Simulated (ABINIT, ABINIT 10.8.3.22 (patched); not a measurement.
## A GW run on MgS (Niningerite) in ABINIT, with inputs changed

Aim: change inputs of a GW run on MgS (Niningerite) and see what moves.

Method: LDA and many-body steps on it, plane waves, in ABINIT 10.8.3.22 (patched build).

### 1. Set-up

Symmetry: Fm-3m, No. 225, cubic system. Conventional cell: a = 5.203 Å, b = 5.203 Å, c = 5.203 Å, α = 90.00°, β = 90.00°, γ = 90.00°. Nearest to Mg lie 6 S at 2.60 Å. Nearest to S lie 6 Mg at 2.60 Å. Farther neighbours and most contacts between anions are not listed.

The cell and positions come from the Crystallography Open Database and are kept as given unless a step says otherwise.

### 2. Screening, 4×4×4 mesh, 29 bands, screening to 108.8 eV

This step: ABINIT 10.8.3.22 (patched build); RPA screening on LDA, plane waves, norm-conserving pseudopotentials.

The RPA dielectric matrix is built and inverted for each q.

The input, run.abi:

```
acell 3*1.0 Angstrom
rprim 
  0.000000000000 2.601650000000 2.601650000000
  2.601650000000 0.000000000000 2.601650000000
  2.601650000000 2.601650000000 0.000000000000
ntypat 2
znucl 12 16
natom 2
typat 1 2
xred 
  0.000000000000 0.000000000000 0.000000000000
  0.500000000000 0.500000000000 0.500000000000
pp_dirpath "pseudos"
pseudos "Mg.upf, S.upf"
ecut 38
ngkpt 4 4 4
nshiftk 1
shiftk 0 0 0
kptopt 1
chksymbreak 0
istwfk *1
occopt 1
irdwfk 1
optdriver 3
nband 29
ecuteps 4
inclvkb 2
awtr 1
symchi 1
indata_prefix "in"
outdata_prefix "out"
tmpdata_prefix "tmp"
```

On the command line:

```bash
> abinit run.abi > log
```

What it wrote:

```text
.Version 10.8.3.22 of ABINIT. v10.8.2 released Aug 2026.

 Symmetries : space group Fm -3 m (#225); Bravais cF (face-center cubic)
[... echo of the input left out ...]
== DATASET  1 ==================================================================
-   mpi_nproc: 1, omp_nthreads: -1 (-1 if OMP is not activated)

--- !DatasetInfo
iteration_state: {dtset: 1, }
dimensions: {natom: 2, nkpt: 8, mband: 29, nsppol: 1, nspinor: 1, nspden: 1, mpw: 2698, }
cutoff_energies: {ecut:  38.0, pawecutdg:  -1.0, }
electrons: {nelect:   1.60000000E+01, charge:   0.00000000E+00, occopt:   1.00000000E+00, tsmear:   1.00000000E-02, }

 SCREENING: Calculation of the susceptibility and dielectric matrices

 Based on a program developped by R.W. Godby, V. Olevano, G. Onida, and L. Reining.
 Incorporated in ABINIT by V. Olevano, G.-M. Rignanese, and M. Torrent.
.Using double precision arithmetic ; gwpc =  8

[... cell and pseudopotentials left out ...]
--------------------------------------------------------------------------------

 ==== K-mesh for the wavefunctions ====
 Number of points in the irreducible wedge :     8
[... list of points left out ...]
 Together with 48 symmetry operations and time-reversal symmetry
 yields    64 points in the full Brillouin Zone.

 ==== Q-mesh for the screening function ====
 Number of points in the irreducible wedge :     8
[... list of points left out ...]
 Together with 48 symmetry operations and time-reversal symmetry
 yields    64 points in the full Brillouin Zone.

 setmesh: FFT mesh size selected  =    25x   25x   25
          total number of points  =        15625

 vcoul_init : cutoff-mode = AUXILIARY_FUNCTION
 q-points for optical limit:   1
     1)      0.000010    0.000020    0.000030

- screening: taking advantage of time-reversal symmetry
- Maximum band index for partially occupied states nbvw = 8
- Remaining bands to be divided among processors   nbcw = 21
- Number of bands treated by each node ~21

 Number of electrons calculated from density =   16.0000; Expected =   16.0000
 average of density, n =  0.067320
 r_s =    1.5249
 omega_plasma =   25.0282 [eV]

 calculating chi0 at frequencies [eV] :
  1    0.000000E+00    0.000000E+00
  2    0.000000E+00    2.502816E+01

--------------------------------------------------------------------------------
  q-point number  1        q = ( 0.000000, 0.000000, 0.000000) [r.l.u.]
--------------------------------------------------------------------------------
[... chi0 elements left out ...]
 For q-point:  0.000010 0.000020 0.000030
  dielectric constant =   6.5017
  dielectric constant without local fields =   7.5062

  Average fulfillment of the sum rule on Im[epsilon] for q-point    1 :     31.65  [%]
[... wings left out ...]
  q-point number  2        q = ( 0.250000, 0.000000, 0.000000) [r.l.u.]
--------------------------------------------------------------------------------
[... chi0 elements left out ...]
  Average fulfillment of the sum rule on Im[epsilon] for q-point    2 :     46.98  [%]

 [... 6 further q-points ...]
```

It took 8.7 s on 1 MPI rank of Arm Neoverse V1, shared host; peak memory 0.14 GiB.

This step gave:

```yaml
eps_infinity_with_local_fields_on_this_mesh_along_the_program_s_q_direction: 6.502
the_same_without_local_fields: 7.506
plasma_frequency: 25.03 eV
plane_waves_in_the_screening_matrix: 89
```

Local fields lower ε∞ by 13 %. On a Γ-centred mesh this coarse the value itself is usually too large, while a short band sum pulls it down.

### 3. Base

The self-energy is evaluated for the states that the input lists, and the levels follow from it, in one-shot runs by the linearised quasiparticle equation.

This step: G0W0 on LDA, plane waves, norm-conserving pseudopotentials.

run.abi, as its differences from that of step 2:

```diff
@@ -23,8 +23,17 @@
 irdwfk 1
-optdriver 3
+optdriver 4
 nband 29
+gwcalctyp 0
+ecutsigx 38
+symsigma 1
+nkptgw 2
+kptgw 
+  0.0000000000 0.0000000000 0.0000000000
+  0.5000000000 0.5000000000 0.0000000000
+bdgw 
+  6 12
+  7 10
 ecuteps 4
-inclvkb 2
-awtr 1
-symchi 1
+irdscr 1
+ppmodel 1
 indata_prefix "in"
```

On the command line:

```bash
> abinit run.abi > log
```

What it wrote:

```text
.Version 10.8.3.22 of ABINIT. v10.8.2 released Aug 2026.

 Symmetries : space group Fm -3 m (#225); Bravais cF (face-center cubic)
[... echo of the input left out ...]
== DATASET  1 ==================================================================
-   mpi_nproc: 1, omp_nthreads: -1 (-1 if OMP is not activated)

--- !DatasetInfo
iteration_state: {dtset: 1, }
dimensions: {natom: 2, nkpt: 8, mband: 29, nsppol: 1, nspinor: 1, nspden: 1, mpw: 2698, }
cutoff_energies: {ecut:  38.0, pawecutdg:  -1.0, }
electrons: {nelect:   1.60000000E+01, charge:   0.00000000E+00, occopt:   1.00000000E+00, tsmear:   1.00000000E-02, }

 SIGMA: Calculation of the GW corrections

 Based on a program developped by R.W. Godby, V. Olevano, G. Onida, and L. Reining.
 Incorporated in ABINIT by V. Olevano, G.-M. Rignanese, and M. Torrent.
.Using double precision arithmetic ; gwpc =  8

[... cell and pseudopotentials left out ...]
--------------------------------------------------------------------------------

 ==== K-mesh for the wavefunctions ====
 Number of points in the irreducible wedge :     8
[... list of points left out ...]
 Together with 48 symmetry operations and time-reversal symmetry
 yields    64 points in the full Brillouin Zone.

 ==== Q-mesh for screening function ====
 Number of points in the irreducible wedge :     8
[... list of points left out ...]
 Together with 48 symmetry operations and time-reversal symmetry
 yields    64 points in the full Brillouin Zone.

 vcoul_init : cutoff-mode = AUXILIARY_FUNCTION
 q-points for optical limit:   1
     1)      0.000010    0.000020    0.000030
 setmesh: FFT mesh size selected  =    40x   40x   40
          total number of points  =        64000

 Number of electrons calculated from density =   16.0000; Expected =   16.0000
 average of density, n =  0.067320
 r_s =    1.5249
 omega_plasma =   25.0282 [eV]

 === KS Band Gaps ===
  >>>> For spin  1
   Minimum direct gap =   3.4763 [eV], located at k-point      :   0.0000  0.0000  0.0000
   Fundamental gap    =   2.5588 [eV], Top of valence bands at :   0.0000  0.0000  0.0000
                                       Bottom of conduction at :   0.5000  0.5000  0.0000
 SIGMA fundamental parameters:
 PLASMON POLE MODEL  1
 number of plane-waves for SigmaX                 2685
 number of plane-waves for SigmaC and W             89
 number of plane-waves for wavefunctions          2685
 number of bands                                    29
 number of independent spin polarizations            1
 number of spinorial components                      1
 number of k-points in IBZ                           8
 number of q-points in IBZ                           8
 number of symmetry operations                      48
 number of k-points in BZ                           64
 number of q-points in BZ                           64
 number of frequencies for dSigma/dE                 9
 frequency step for dSigma/dE [eV]                0.25
 number of omega for Sigma on real axis              0
 max omega for Sigma on real axis  [eV]           0.00
 zcut for avoiding poles [eV]                     0.10

 EPSILON^-1 parameters (SCR file):
 dimension of the eps^-1 matrix on file             89
 dimension of the eps^-1 matrix used                89
 number of plane-waves for wavefunctions          2685
 number of bands                                    29
 number of q-points in IBZ                           8
 number of frequencies                               2
 number of real frequencies                          1
 number of imag frequencies                          1

 matrix elements of self-energy operator (all in [eV])

 Perturbative Calculation

--- !SelfEnergy_ee
iteration_state: {dtset: 1, }
kpoint     : [   0.000,    0.000,    0.000, ]
spin       : 1
KS_gap     :    3.476
QP_gap     :    5.116
Delta_QP_KS:    1.640
data: !SigmaeeData |
     Band     E0 <VxcDFT>   SigX SigC(E0)      Z dSigC/dE  Sig(E)    E-E0       E
        6   4.124 -13.284 -16.382   2.438   0.786  -0.273 -13.802  -0.518   3.606
        7   4.124 -13.284 -16.382   2.438   0.786  -0.273 -13.802  -0.518   3.606
        8   4.124 -13.284 -16.382   2.438   0.786  -0.273 -13.802  -0.518   3.606
        9   7.600 -11.356  -6.443  -3.530   0.812  -0.232 -10.234   1.122   8.723
       10  11.957  -9.766  -4.442  -3.746   0.815  -0.227  -8.480   1.286  13.243
       11  11.957  -9.766  -4.442  -3.746   0.815  -0.227  -8.480   1.286  13.243
       12  11.957  -9.766  -4.442  -3.746   0.815  -0.227  -8.480   1.286  13.243

--- !SelfEnergy_ee
iteration_state: {dtset: 1, }
kpoint     : [   0.500,    0.500,    0.000, ]
spin       : 1
KS_gap     :    4.261
QP_gap     :    6.088
Delta_QP_KS:    1.827
data: !SigmaeeData |
     Band     E0 <VxcDFT>   SigX SigC(E0)      Z dSigC/dE  Sig(E)    E-E0       E
        7   2.422 -12.459 -16.032   2.762   0.780  -0.282 -13.091  -0.632   1.790
        8   2.422 -12.459 -16.032   2.762   0.780  -0.282 -13.091  -0.632   1.790
        9   6.683 -10.852  -6.192  -3.201   0.819  -0.221  -9.656   1.195   7.878
       10   8.392  -8.957  -4.414  -3.335   0.824  -0.213  -7.961   0.996   9.387

== END DATASET(S) ==============================================================
================================================================================

 -outvars: echo values of variables after computation  --------
           etotal      0.0000000000E+00
            nband          29
             nkpt           8
          spgroup         225
 [... the other variables as echoed above ...]

 Calculation completed.
```

It took 4.3 s on 1 MPI rank; peak memory 0.18 GiB.

This step gave:

```yaml
g0w0_gap_on_the_points_computed: 4.272 eV
starting_gap_on_the_mesh: 2.559 eV
k_of_the_valence_top: 0, 0, 0
k_of_the_conduction_bottom: 0.5, 0.5, 0
z_at_the_valence_top: 0.786
z_at_the_conduction_bottom: 0.819
least_direct_g0w0_gap_on_the_computed_points: 5.117 eV
```

The gap on the mesh goes from 2.56 eV to 4.27 eV, a correction of +1.71 eV.

### 4. Scissors in G

run.abi, as its differences from that of step 3:

```diff
@@ -38,2 +38,3 @@
 ppmodel 1
+mbpt_sciss 0.5 eV
 indata_prefix "in"
```

On the command line:

```bash
> abinit run.abi > log
```

What it wrote:

```text
.Version 10.8.3.22 of ABINIT. v10.8.2 released Aug 2026.

 Symmetries : space group Fm -3 m (#225); Bravais cF (face-center cubic)
[... echo of the input left out ...]
== DATASET  1 ==================================================================
-   mpi_nproc: 1, omp_nthreads: -1 (-1 if OMP is not activated)

--- !DatasetInfo
iteration_state: {dtset: 1, }
dimensions: {natom: 2, nkpt: 8, mband: 29, nsppol: 1, nspinor: 1, nspden: 1, mpw: 2698, }
cutoff_energies: {ecut:  38.0, pawecutdg:  -1.0, }
electrons: {nelect:   1.60000000E+01, charge:   0.00000000E+00, occopt:   1.00000000E+00, tsmear:   1.00000000E-02, }

 SIGMA: Calculation of the GW corrections

 Based on a program developped by R.W. Godby, V. Olevano, G. Onida, and L. Reining.
 Incorporated in ABINIT by V. Olevano, G.-M. Rignanese, and M. Torrent.
.Using double precision arithmetic ; gwpc =  8

[... cell and pseudopotentials left out ...]
--------------------------------------------------------------------------------

 ==== K-mesh for the wavefunctions ====
 Number of points in the irreducible wedge :     8
[... list of points left out ...]
 Together with 48 symmetry operations and time-reversal symmetry
 yields    64 points in the full Brillouin Zone.

 ==== Q-mesh for screening function ====
 Number of points in the irreducible wedge :     8
[... list of points left out ...]
 Together with 48 symmetry operations and time-reversal symmetry
 yields    64 points in the full Brillouin Zone.

 vcoul_init : cutoff-mode = AUXILIARY_FUNCTION
 q-points for optical limit:   1
     1)      0.000010    0.000020    0.000030
 setmesh: FFT mesh size selected  =    40x   40x   40
          total number of points  =        64000

 Number of electrons calculated from density =   16.0000; Expected =   16.0000
[...]
max omega for Sigma on real axis  [eV]           0.00
 zcut for avoiding poles [eV]                     0.10
 scissor energy [eV]                              0.50

 EPSILON^-1 parameters (SCR file):
 dimension of the eps^-1 matrix on file             89
 dimension of the eps^-1 matrix used                89
 number of plane-waves for wavefunctions          2685
 number of bands                                    29
 number of q-points in IBZ                           8
 number of frequencies                               2
 number of real frequencies                          1
 number of imag frequencies                          1

 matrix elements of self-energy operator (all in [eV])

 Perturbative Calculation

--- !SelfEnergy_ee
iteration_state: {dtset: 1, }
kpoint     : [   0.000,    0.000,    0.000, ]
spin       : 1
KS_gap     :    3.476
QP_gap     :    5.175
Delta_QP_KS:    1.699
data: !SigmaeeData |
     Band     E0 <VxcDFT>   SigX SigC(E0)      Z dSigC/dE  Sig(E)    E-E0       E
        6   4.124 -13.284 -16.382   2.468   0.787  -0.271 -13.779  -0.495   3.629
        7   4.124 -13.284 -16.382   2.468   0.787  -0.271 -13.779  -0.495   3.629
        8   4.124 -13.284 -16.382   2.468   0.787  -0.271 -13.779  -0.495   3.629
[...]
--- !SelfEnergy_ee
iteration_state: {dtset: 1, }
kpoint     : [   0.500,    0.500,    0.000, ]
spin       : 1
KS_gap     :    4.261
QP_gap     :    6.144
Delta_QP_KS:    1.884
data: !SigmaeeData |
     Band     E0 <VxcDFT>   SigX SigC(E0)      Z dSigC/dE  Sig(E)    E-E0       E
[...]
9   6.683 -10.852  -6.192  -3.219   0.820  -0.219  -9.580   1.272   7.954
       10   8.392  -8.957  -4.414  -3.349   0.825  -0.212  -7.884   1.073   9.464

== END DATASET(S) ==============================================================
================================================================================

 -outvars: echo values of variables after computation  --------
           etotal      0.0000000000E+00
            nband          29
             nkpt           8
          spgroup         225
 [... the other variables as echoed above ...]

 Calculation completed.
```

Elapsed: 4.3 s, on 1 MPI rank; peak memory 0.18 GiB.

Numbers from this step:

```
G0W0 gap on the points computed              : 4.325 eV
starting gap on the mesh                     : 2.559 eV
k of the valence top                         : 0, 0, 0
k of the conduction bottom                   : 0.5, 0.5, 0
Z at the valence top                         : 0.787
Z at the conduction bottom                   : 0.82
least direct G0W0 gap on the computed points : 5.175 eV
```

### 5. No symmetry in the self-energy

run.abi, as its differences from that of step 4:

```diff
@@ -27,3 +27,3 @@
 ecutsigx 38
-symsigma 1
+symsigma 0
 nkptgw 2
@@ -38,3 +38,2 @@
 ppmodel 1
-mbpt_sciss 0.5 eV
 indata_prefix "in"
```

On the command line:

```bash
> abinit run.abi > log
```

What it wrote:

```text
.Version 10.8.3.22 of ABINIT. v10.8.2 released Aug 2026.

 Symmetries : space group Fm -3 m (#225); Bravais cF (face-center cubic)
[... echo of the input left out ...]
== DATASET  1 ==================================================================
-   mpi_nproc: 1, omp_nthreads: -1 (-1 if OMP is not activated)

--- !DatasetInfo
iteration_state: {dtset: 1, }
dimensions: {natom: 2, nkpt: 8, mband: 29, nsppol: 1, nspinor: 1, nspden: 1, mpw: 2698, }
cutoff_energies: {ecut:  38.0, pawecutdg:  -1.0, }
[...]
Band     E0 <VxcDFT>   SigX SigC(E0)      Z dSigC/dE  Sig(E)    E-E0       E
[...]
9   6.683 -10.852  -6.192  -3.201   0.819  -0.221  -9.656   1.195   7.878
       10   8.392  -8.957  -4.414  -3.335   0.824  -0.213  -7.961   0.996   9.387

== END DATASET(S) ==============================================================
================================================================================

 -outvars: echo values of variables after computation  --------
           etotal      0.0000000000E+00
            nband          29
             nkpt           8
          spgroup         225
 [... the other variables as echoed above ...]

 Calculation completed.
```

Elapsed: 17 s, on 1 MPI rank; peak memory 0.18 GiB.

This step gave:

```
G0W0 gap on the points computed              : 4.271 eV
starting gap on the mesh                     : 2.559 eV
k of the valence top                         : 0, 0, 0
k of the conduction bottom                   : 0.5, 0.5, 0
least direct G0W0 gap on the computed points : 5.116 eV
```

Against G0W0 in ABINIT (4×4×4 mesh, 29 bands, screening to 108.8 eV, Godby-Needs plasmon pole), the gap moves by −0.001 eV.

(Part 1 of 3 ends here.)

[Paths, hosts, dates, memory and timing lines, banners, echoed tables and standing remarks are left out of the program output.]

[Logs are printed without paths, hosts, clocks, repeated set-up lines and the standing remarks that a program may print on its own settings, such as how far it seeks lower states.]

[Runs of the session that timed out or met a known fault of the program may be left out.]

[Hosts, paths, dates, database ids (printed as entryN), source tags and the programs' standing remarks are cut or masked in the printed files.]

[G0W0 gaps are taken among the corrected bands and points alone; a level outside them can change the order at an edge.]

[Where the unnamed code stands beside ABINIT at settings called matched, ABINIT's density can come from a denser mesh and the files from another edition; pairs whose starting gaps differed by over 0.03 eV were left out, so agreement reads better than it is.]
